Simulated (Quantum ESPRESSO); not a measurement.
# Bands by layer and vacuum level of the (100) face of bcc Na (8-atom slab), part 9 of 9

Aim: the bands that angle-resolved photoemission would see on the (100) face of bcc Na (8-atom slab), and the vacuum level.

Quantum ESPRESSO 7.5; DFT, PBEsol, plane waves, ultrasoft GBRV pseudopotentials, scalar-relativistic.

So far, work function, upper face (eV): step 4 (planar potential and vacuum level) 2.63; step 8 (before relaxation: planar potential) 2.63; step 12 (other settings: planar potential) 2.64.

## 13. Projected DOS and spectra

Level of this step: DFT, PBEsol, plane waves, ultrasoft GBRV pseudopotentials, scalar-relativistic; changed: mixing_beta = 0.2, mixing_mode = "plain", ecutrho = 480.0 (Quantum ESPRESSO).

projwfc.x splits the states by atom and shell, which the spectra need, since each shell has its own cross section.

Input file projwfc.in:

```
&projwfc
  prefix = 'pes'
  outdir = './tmp'
  filpdos = 'pes'
  ngauss = 0
  degauss = 0.01102
  DeltaE = 0.05
  Emin = -30.14
  Emax = 11.86
/
```

Started as:

```console
$ OMP_NUM_THREADS=1 mpirun -n 4 projwfc.x -in projwfc.in > projwfc.out
```

The log of the run:

```text
[banner, memory and clock lines left out]
Program PROJWFC v.7.5 starts

          URL

     ./tmp/pes.save/

     IMPORTANT: XC functional enforced from input :
     Exchange-correlation= PBESOL
                           (   1   4  10   8   0   0   0)
     Any further DFT definition will be discarded
     Please, verify this is what you really want

     negative rho (up, down):  6.171E-06 0.000E+00

     Gaussian broadening (read from input): ngauss,degauss=   0    0.011020

     Calling projwave ....
     one sub-group per band group will be used

     linear algebra parallelized on   4 procs

  Problem Sizes
  natomwfc =           40
  nx       =           20
  nbnd     =           54
  nkstot   =           21
  npwx     =         3738
  nkb      =          104

     Atomic states used for projection
     (read from pseudopotential files):

     state #   1: atom   1 (Na ), wfc  1 (l=0 m= 1)
     state #   2: atom   1 (Na ), wfc  2 (l=1 m= 1)
     state #   3: atom   1 (Na ), wfc  2 (l=1 m= 2)
     state #   4: atom   1 (Na ), wfc  2 (l=1 m= 3)
     state #   5: atom   1 (Na ), wfc  3 (l=0 m= 1)
     state #   6: atom   2 (Na ), wfc  1 (l=0 m= 1)
     state #   7: atom   2 (Na ), wfc  2 (l=1 m= 1)
     state #   8: atom   2 (Na ), wfc  2 (l=1 m= 2)
     state #   9: atom   2 (Na ), wfc  2 (l=1 m= 3)
     state #  10: atom   2 (Na ), wfc  3 (l=0 m= 1)
     state #  11: atom   3 (Na ), wfc  1 (l=0 m= 1)
     state #  12: atom   3 (Na ), wfc  2 (l=1 m= 1)
     state #  13: atom   3 (Na ), wfc  2 (l=1 m= 2)
     state #  14: atom   3 (Na ), wfc  2 (l=1 m= 3)
     state #  15: atom   3 (Na ), wfc  3 (l=0 m= 1)
     state #  16: atom   4 (Na ), wfc  1 (l=0 m= 1)
[...]
state #  33: atom   7 (Na ), wfc  2 (l=1 m= 2)
     state #  34: atom   7 (Na ), wfc  2 (l=1 m= 3)
     state #  35: atom   7 (Na ), wfc  3 (l=0 m= 1)
     state #  36: atom   8 (Na ), wfc  1 (l=0 m= 1)
     state #  37: atom   8 (Na ), wfc  2 (l=1 m= 1)
     state #  38: atom   8 (Na ), wfc  2 (l=1 m= 2)
     state #  39: atom   8 (Na ), wfc  2 (l=1 m= 3)
     state #  40: atom   8 (Na ), wfc  3 (l=0 m= 1)

 k =   0.0000000000  0.0000000000  0.0000000000
==== e(   1) =   -53.32592 eV ====
     psi = 0.497*[#   1]+0.497*[#  36]+0.003*[#  10]+0.003*[#  35]
    |psi|^2 = 1.000
==== e(   2) =   -53.32592 eV ====
     psi = 0.497*[#   1]+0.497*[#  36]+0.003*[#  10]+0.003*[#  35]
    |psi|^2 = 1.000
==== e(   3) =   -52.94887 eV ====
     psi = 0.490*[#  11]+0.490*[#  26]+0.004*[#   6]+0.004*[#  31]+0.003*[#  10]
          +0.003*[#  35]+0.002*[#  20]+0.002*[#  25]
    |psi|^2 = 1.000
==== e(   4) =   -52.94886 eV ====
     psi = 0.489*[#  11]+0.489*[#  26]+0.004*[#   6]+0.004*[#  31]+0.003*[#  20]
          +0.003*[#  25]+0.003*[#  10]+0.003*[#  35]
    |psi|^2 = 1.000
==== e(   5) =   -52.94097 eV ====
     psi = 0.490*[#   6]+0.490*[#  31]+0.004*[#  11]+0.004*[#  26]+0.003*[#  15]
          +0.003*[#  30]+0.002*[#   5]+0.002*[#  40]
    |psi|^2 = 1.000
==== e(   6) =   -52.94097 eV ====
     psi = 0.491*[#   6]+0.491*[#  31]+0.004*[#  11]+0.004*[#  26]+0.003*[#  15]
          +0.003*[#  30]+0.002*[#   5]+0.002*[#  40]
    |psi|^2 = 1.000
==== e(   7) =   -52.93173 eV ====
     psi = 0.494*[#  16]+0.494*[#  21]+0.003*[#  20]+0.003*[#  25]+0.002*[#  15]
          +0.002*[#  30]
    |psi|^2 = 1.000
==== e(   8) =   -52.93035 eV ====
     psi = 0.494*[#  16]+0.494*[#  21]+0.003*[#  15]+0.003*[#  30]+0.002*[#  20]
          +0.002*[#  25]
    |psi|^2 = 1.000
==== e(   9) =   -25.41647 eV ====
     psi = 0.500*[#   2]+0.500*[#  37]
    |psi|^2 = 1.000
==== e(  10) =   -25.41647 eV ====
     psi = 0.500*[#   2]+0.500*[#  37]
    |psi|^2 = 1.000
==== e(  11) =   -25.40044 eV ====
     psi = 0.250*[#   3]+0.250*[#   4]+0.250*[#  38]+0.250*[#  39]
    |psi|^2 = 1.000
==== e(  12) =   -25.40044 eV ====
     psi = 0.250*[#   3]+0.250*[#   4]+0.250*[#  38]+0.250*[#  39]
    |psi|^2 = 1.000
==== e(  13) =   -25.40044 eV ====
     psi = 0.250*[#   3]+0.250*[#   4]+0.250*[#  38]+0.250*[#  39]
    |psi|^2 = 1.000
==== e(  14) =   -25.40044 eV ====
     psi = 0.250*[#   3]+0.250*[#   4]+0.250*[#  38]+0.250*[#  39]
    |psi|^2 = 1.000
==== e(  15) =   -25.03844 eV ====
     psi = 0.401*[#  12]+0.401*[#  27]+0.082*[#   7]+0.082*[#  32]+0.016*[#  17]
          +0.016*[#  22]
    |psi|^2 = 1.000
==== e(  16) =   -25.03815 eV ====
     psi = 0.396*[#  12]+0.396*[#  27]+0.085*[#   7]+0.085*[#  32]+0.018*[#  17]
          +0.018*[#  22]
    |psi|^2 = 1.000
[...]
psi = 0.187*[#  13]+0.187*[#  14]+0.187*[#  28]+0.187*[#  29]+0.044*[#   8]
          +0.044*[#   9]+0.044*[#  33]+0.044*[#  34]+0.019*[#  18]+0.019*[#  19]
          +0.019*[#  23]+0.019*[#  24]
[...]
psi = 0.187*[#  13]+0.187*[#  14]+0.187*[#  28]+0.187*[#  29]+0.044*[#   8]
          +0.044*[#   9]+0.044*[#  33]+0.044*[#  34]+0.019*[#  18]+0.019*[#  19]
          +0.019*[#  23]+0.019*[#  24]
[...]
psi = 0.193*[#  13]+0.193*[#  14]+0.193*[#  28]+0.193*[#  29]+0.050*[#   8]
          +0.050*[#   9]+0.050*[#  33]+0.050*[#  34]+0.007*[#  18]+0.007*[#  19]
          +0.007*[#  23]+0.007*[#  24]
[...]
psi = 0.193*[#  13]+0.193*[#  14]+0.193*[#  28]+0.193*[#  29]+0.050*[#   8]
          +0.050*[#   9]+0.050*[#  33]+0.050*[#  34]+0.007*[#  18]+0.007*[#  19]
          +0.007*[#  23]+0.007*[#  24]
[...]
psi = 0.355*[#   7]+0.355*[#  32]+0.100*[#  17]+0.100*[#  22]+0.044*[#  12]
          +0.044*[#  27]
[...]
psi = 0.408*[#   7]+0.408*[#  32]+0.067*[#  12]+0.067*[#  27]+0.024*[#  17]
          +0.024*[#  22]
[...]
psi = 0.179*[#   8]+0.179*[#   9]+0.179*[#  33]+0.179*[#  34]+0.054*[#  18]
          +0.054*[#  19]+0.054*[#  23]+0.054*[#  24]+0.017*[#  13]+0.017*[#  14]
          +0.017*[#  28]+0.017*[#  29]
[...]
psi = 0.179*[#   8]+0.179*[#   9]+0.179*[#  33]+0.179*[#  34]+0.054*[#  18]
          +0.054*[#  19]+0.054*[#  23]+0.054*[#  24]+0.017*[#  13]+0.017*[#  14]
          +0.017*[#  28]+0.017*[#  29]
[...]
+0.044*[#  14]+0.044*[#  28]+0.044*[#  29]+0.007*[#  18]+0.007*[#  19]
          +0.007*[#  23]+0.007*[#  24]
[...]
+0.044*[#  14]+0.044*[#  28]+0.044*[#  29]+0.007*[#  18]+0.007*[#  19]
          +0.007*[#  23]+0.007*[#  24]
[...]
+0.059*[#  32]
[...]
+0.046*[#  14]+0.046*[#  28]+0.046*[#  29]+0.027*[#   8]+0.027*[#   9]
          +0.027*[#  33]+0.027*[#  34]
[...]
+0.046*[#  14]+0.046*[#  28]+0.046*[#  29]+0.027*[#   8]+0.027*[#   9]
[...]
+0.002*[#  40]
[...]
psi = 0.002*[#  15]+0.002*[#  30]
[...]
+0.002*[#  40]
[...]
psi = 0.002*[#  15]+0.002*[#  30]
[...]
k =   0.0000000000  0.2000000000  0.0000000000
[...]
psi = 0.498*[#   1]+0.498*[#  36]+0.002*[#  10]+0.002*[#  35]
[...]
psi = 0.498*[#   1]+0.498*[#  36]+0.002*[#  10]+0.002*[#  35]
[...]
psi = 0.500*[#   2]+0.500*[#  37]
[...]
psi = 0.500*[#   2]+0.500*[#  37]
[...]
psi = 0.250*[#   3]+0.250*[#   4]+0.250*[#  38]+0.250*[#  39]
[...]
psi = 0.250*[#   3]+0.250*[#   4]+0.250*[#  38]+0.250*[#  39]
[...]
+0.002*[#  13]+0.002*[#  14]+0.002*[#  28]+0.002*[#  29]
[...]
+0.002*[#  11]+0.002*[#  26]+0.001*[#   6]+0.001*[#  31]
[...]
+0.002*[#  11]+0.002*[#  26]+0.001*[#   1]+0.001*[#  36]
[...]
psi = 0.002*[#  10]+0.002*[#  35]
[...]
psi = 0.002*[#  15]+0.002*[#  30]
[...]
k =   0.0000000000  0.3000000000  0.0000000000
[...]
psi = 0.500*[#   2]+0.500*[#  37]
[...]
psi = 0.500*[#   2]+0.500*[#  37]
[...]
+0.011*[#  18]+0.011*[#  19]+0.011*[#  23]+0.011*[#  24]
[...]
+0.041*[#  17]+0.041*[#  22]+0.013*[#  12]+0.013*[#  27]
[...]
+0.032*[#   8]+0.032*[#   9]+0.032*[#  33]+0.032*[#  34]
[...]
+0.002*[#   8]+0.002*[#   9]+0.002*[#  33]+0.002*[#  34]
[...]
psi = 0.002*[#  10]+0.002*[#  35]
[...]
k =   0.0000000000  0.4000000000  0.0000000000
[...]
psi = 0.500*[#   1]+0.500*[#  36]
[...]
psi = 0.500*[#   1]+0.500*[#  36]
[...]
psi = 0.498*[#  11]+0.498*[#  26]
[...]
+0.050*[#  23]+0.050*[#  24]+0.026*[#  12]+0.026*[#  27]
[...]
+0.023*[#  13]+0.023*[#  14]+0.023*[#  28]+0.023*[#  29]
[...]
k =   0.0000000000 -0.5000000000  0.0000000000
[...]
k =   0.1000000000  0.1000000000  0.0000000000
[...]
+0.031*[#  33]+0.031*[#  34]
[...]
+0.001*[#  33]+0.001*[#  34]
[...]
+0.002*[#  11]+0.002*[#  26]+0.001*[#   1]+0.001*[#  36]
[...]
+0.001*[#  11]+0.001*[#  26]
[...]
+0.001*[#  11]+0.001*[#  26]
[...]
k =   0.1000000000  0.2000000000  0.0000000000
[...]
+0.002*[#  13]+0.002*[#  14]+0.002*[#  28]+0.002*[#  29]
[...]
+0.012*[#  17]+0.012*[#  22]+0.005*[#  12]+0.005*[#  27]
[...]
+0.007*[#  23]+0.007*[#  24]+0.006*[#  17]+0.006*[#  22]
[...]
+0.002*[#  11]+0.002*[#  26]+0.001*[#   6]+0.001*[#  31]
[...]
+0.001*[#  11]+0.001*[#  26]+0.001*[#   1]+0.001*[#  36]
[...]
k =   0.1000000000  0.3000000000  0.0000000000
[...]
+0.020*[#  23]+0.020*[#  24]+0.004*[#  17]+0.004*[#  22]
[...]
+0.001*[#  11]+0.001*[#  26]
[...]
k =   0.1000000000  0.4000000000  0.0000000000
[...]
|p
[... cut ...]
01*[#   6]+0.001*[#  31]
          +0.001*[#  11]+0.001*[#  26]
[...]
+0.001*[#  11]+0.001*[#  26]
[...]
k =   0.2000000000  0.3000000000  0.0000000000
[...]
psi = 0.497*[#  11]+0.497*[#  26]+0.001*[#   6]
[...]
psi = 0.250*[#   3]+0.250*[#   4]+0.250*[#  38]+0.250*[#  39]
[...]
+0.061*[#  25]
[...]
+0.047*[#  40]
[...]
+0.010*[#  25]
[...]
+0.005*[#  25]
[...]
+0.017*[#  40]
[...]
+0.002*[#  40]
[...]
psi = 0.006*[#  10]+0.006*[#  35]+0.002*[#   5]+0.002*[#  40]
[...]
psi = 0.002*[#  10]+0.002*[#  35]+0.001*[#  15]+0.001*[#  30]
[...]
k =   0.2000000000  0.4000000000  0.0000000000
[...]
psi = 0.499*[#   1]+0.499*[#  36]
[...]
psi = 0.498*[#  11]+0.498*[#  26]
[...]
psi = 0.499*[#  11]+0.499*[#  26]
[...]
psi = 0.499*[#   6]+0.499*[#  31]
[...]
psi = 0.499*[#   6]+0.499*[#  31]
[...]
psi = 0.499*[#  16]+0.499*[#  21]
[...]
psi = 0.499*[#  16]+0.499*[#  21]+0.001*[#  20]+0.001*[#  25]
[...]
psi = 0.500*[#   2]+0.500*[#  37]
[...]
psi = 0.500*[#   2]+0.500*[#  37]
[...]
psi = 0.250*[#   3]+0.250*[#   4]+0.250*[#  38]+0.250*[#  39]
[...]
psi = 0.250*[#   3]+0.250*[#   4]+0.250*[#  38]+0.250*[#  39]
[...]
psi = 0.250*[#   3]+0.250*[#   4]+0.250*[#  38]+0.250*[#  39]
[...]
psi = 0.250*[#   3]+0.250*[#   4]+0.250*[#  38]+0.250*[#  39]
[...]
+0.006*[#  19]+0.006*[#  23]+0.006*[#  24]
[...]
+0.007*[#  24]+0.006*[#  12]+0.006*[#  27]
[...]
+0.008*[#  29]+0.004*[#  17]+0.004*[#  22]
[...]
+0.008*[#  18]+0.008*[#  19]+0.008*[#  23]+0.008*[#  24]
    |psi|^2 = 1.000
==== e(  19) =   -25.03593 eV ====
     psi = 0.176*[#  13]+0.176*[#  14]+0.176*[#  28]+0.176*[#  29]+0.029*[#  18]
[...]
+0.014*[#  22]+0.010*[#   7]+0.010*[#  32]
    |psi|^2 = 1.000
==== e(  20) =   -25.03490 eV ====
     psi = 0.183*[#  13]+0.183*[#  14]+0.183*[#  28]+0.183*[#  29]+0.053*[#  12]
[...]
+0.012*[#  32]
    |psi|^2 = 1.000
==== e(  21) =   -25.02545 eV ====
     psi = 0.174*[#   7]+0.174*[#  32]+0.142*[#   8]+0.142*[#   9]+0.142*[#  33]
[...]
+0.004*[#  29]+0.004*[#  12]+0.004*[#  27]
    |psi|^2 = 1.000
==== e(  22) =   -25.02538 eV ====
     psi = 0.220*[#   7]+0.220*[#  32]+0.130*[#   8]+0.130*[#   9]+0.130*[#  33]
[...]
+0.004*[#  23]+0.004*[#  24]+0.003*[#  13]+0.003*[#  14]+0.003*[#  28]
          +0.003*[#  29]+0.003*[#  17]+0.003*[#  22]
    |psi|^2 = 1.000
==== e(  23) =   -25.02330 eV ====
     psi = 0.183*[#   7]+0.183*[#  32]+0.101*[#  17]+0.101*[#  22]+0.049*[#  18]
          +0.049*[#  19]+0.049*[#  23]+0.049*[#  24]+0.031*[#   8]+0.031*[#   9]
          +0.031*[#  33]+0.031*[#  34]+0.026*[#  13]+0.026*[#  14]+0.026*[#  28]
          +0.026*[#  29]
    |psi|^2 = 1.000
==== e(  24) =   -25.02306 eV ====
     psi = 0.148*[#   8]+0.148*[#   9]+0.148*[#  33]+0.148*[#  34]+0.052*[#   7]
          +0.052*[#  32]+0.042*[#  18]+0.042*[#  19]+0.042*[#  23]+0.042*[#  24]
          +0.023*[#  13]+0.023*[#  14]+0.023*[#  28]+0.023*[#  29]+0.020*[#  12]
          +0.020*[#  27]+0.002*[#  17]+0.002*[#  22]
    |psi|^2 = 1.000
==== e(  25) =   -25.02260 eV ====
     psi = 0.176*[#   8]+0.176*[#   9]+0.176*[#  33]+0.176*[#  34]+0.042*[#  13]
          +0.042*[#  14]+0.042*[#  28]+0.042*[#  29]+0.032*[#  12]+0.032*[#  27]
          +0.015*[#   7]+0.015*[#  32]+0.006*[#  17]+0.006*[#  22]+0.006*[#  18]
          +0.006*[#  19]+0.006*[#  23]+0.006*[#  24]
    |psi|^2 = 1.000
==== e(  26) =   -25.02240 eV ====
     psi = 0.112*[#   7]+0.112*[#  32]+0.096*[#   8]+0.096*[#   9]+0.096*[#  33]
          +0.096*[#  34]+0.058*[#  13]+0.058*[#  14]+0.058*[#  28]+0.058*[#  29]
          +0.02
```

Elapsed: 1.8 s, on 4 MPI ranks of Arm Neoverse V2, shared host; 7.1 s of CPU time.

Numbers from this step:

```yaml
dos_at_the_fermi_level: 4.457 states/eV/cell
```

Simulated valence spectra by photon energy, shown to 13 eV, since a deeper line would dwarf them at some energies; the 100 % can be that line's tail at the edge; this run's widths, added to any smearing of the DOS itself: Gaussian 0.1 eV, Lorentzian 0.2 eV plus 0.03 an eV of depth. Intensity against binding energy, zero at the Fermi level; values in % of the maximum within 13 eV:

```csv
binding energy (eV),21.2 eV,100 eV,400 eV,1486.7 eV,5950 eV
-1,2.49,14.3,6.96,3.55,2.71
0,55.9,62.2,57.6,55.6,55.0
1,83.8,84.9,84.9,84.8,84.8
2,59.7,64.7,62.7,61.5,61.3
3,16.9,29.9,22.5,18.9,18.1
4,1.69,19.9,8.67,3.39,2.09
5,0.735,21.1,8.48,2.59,1.14
6,0.425,23.0,9.02,2.48,0.863
7,0.279,25.5,9.87,2.56,0.764
8,0.199,28.5,11.0,2.76,0.739
9,0.149,32.1,12.3,3.04,0.758
10,0.116,36.4,13.9,3.40,0.808
11,0.0925,41.8,16.0,3.87,0.887
12,-,48.4,18.5,4.45,0.997
```

Maxima picked by a test of local sharpness, so broad peaks and shoulders can be missing; peaks within 0.45 eV of a curve's cut are left out. Valence peaks, by row:

```csv
photon energy (eV),binding energy (eV),height (% of the maximum within 13 eV),main shell,its share (%)
21.2,1.395,80.71,Na 3s,99.48
21.2,0.6951,100,Na 3s,98.8
21.2,0.2451,92.14,Na 3s,97.58
100,25,30849,Na 2p,100
100,1.345,82.92,Na 3s,81.44
100,0.6951,100,Na 3s,84.09
100,0.2451,94.18,Na 3s,81.77
400,24.95,11946,Na 2p,100
400,1.395,82.26,Na 3s,92.89
400,0.6951,100,Na 3s,93.96
400,0.2451,92,Na 3s,92.92
1487,24.95,2860,Na 2p,99.99
1487,1.395,81.91,Na 3s,98.3
1487,0.6951,100,Na 3s,98.56
1487,0.2451,91.06,Na 3s,98.28
5950,24.95,602.4,Na 2p,99.94
5950,1.395,81.86,Na 3s,99.64
5950,0.6951,100,Na 3s,99.7
5950,0.2451,90.81,Na 3s,99.64
```

Spectra as before, but with a recipe of its own (widths, and in some runs the light), which changes peak heights and what is resolved: Gaussian 0.1 eV, Lorentzian 0.2 eV plus 0.03 times the binding energy, linear light, analyser at 30°, emission 30° from the normal, Fermi edge at 77 K; some photon energies differ too.

Side by side:

```csv
quantity,this run,base run,difference
DOS at the Fermi level (states/eV/cell),4.4572,4.4558,0.00140
```

## 14. Summary of results

```
work function : 2.63 eV
```

**Reading.** The Fermi level of the (100) face of bcc Na (8-atom slab) lies 2.63 eV below the vacuum. No level with weight over 0.3 between −3.0 and 3.0 eV at the labelled points has over 36 % of its weight in the top region and under 6 % in the middle, the test used here for a surface state; levels near these limits can still be surface states of a thicker slab. At 21.2 eV the valence spectrum has its highest listed peak within 10.8 eV at 0.6 eV (Na 3s). At 1486.7 eV the valence spectrum has its highest listed peak within 13 eV at 0.7 eV (Na 3s), and the deeper Na 2p line at 25.0 eV is higher still (without the spin–orbit splitting that a measurement shows). The shell named is the one with most of the intensity, cross sections included, not always the one with most states there. In the main run, from 1486.7 eV towards hard X-rays the Na 3s share grows by 16 points, as its cross section falls more slowly with photon energy than those of the shells it gains on. Small or evenly spaced maxima in the DOS and spectra can be ripples of the k-mesh or the slab's few quantum-well levels.

[Logs are printed without paths, hosts, clocks, repeated set-up lines and the standing remarks that a program may print on its own settings, such as how far it seeks lower states.]

[Hosts, paths, dates, database ids (printed as entryN), source tags and the programs' standing remarks are cut or masked in the printed files.]

[Maps of the electrostatic potential energy from the unnamed code leave out the sawtooth potential of an applied field or a dipole correction, so their vacuum need not be flat; work functions include it.]
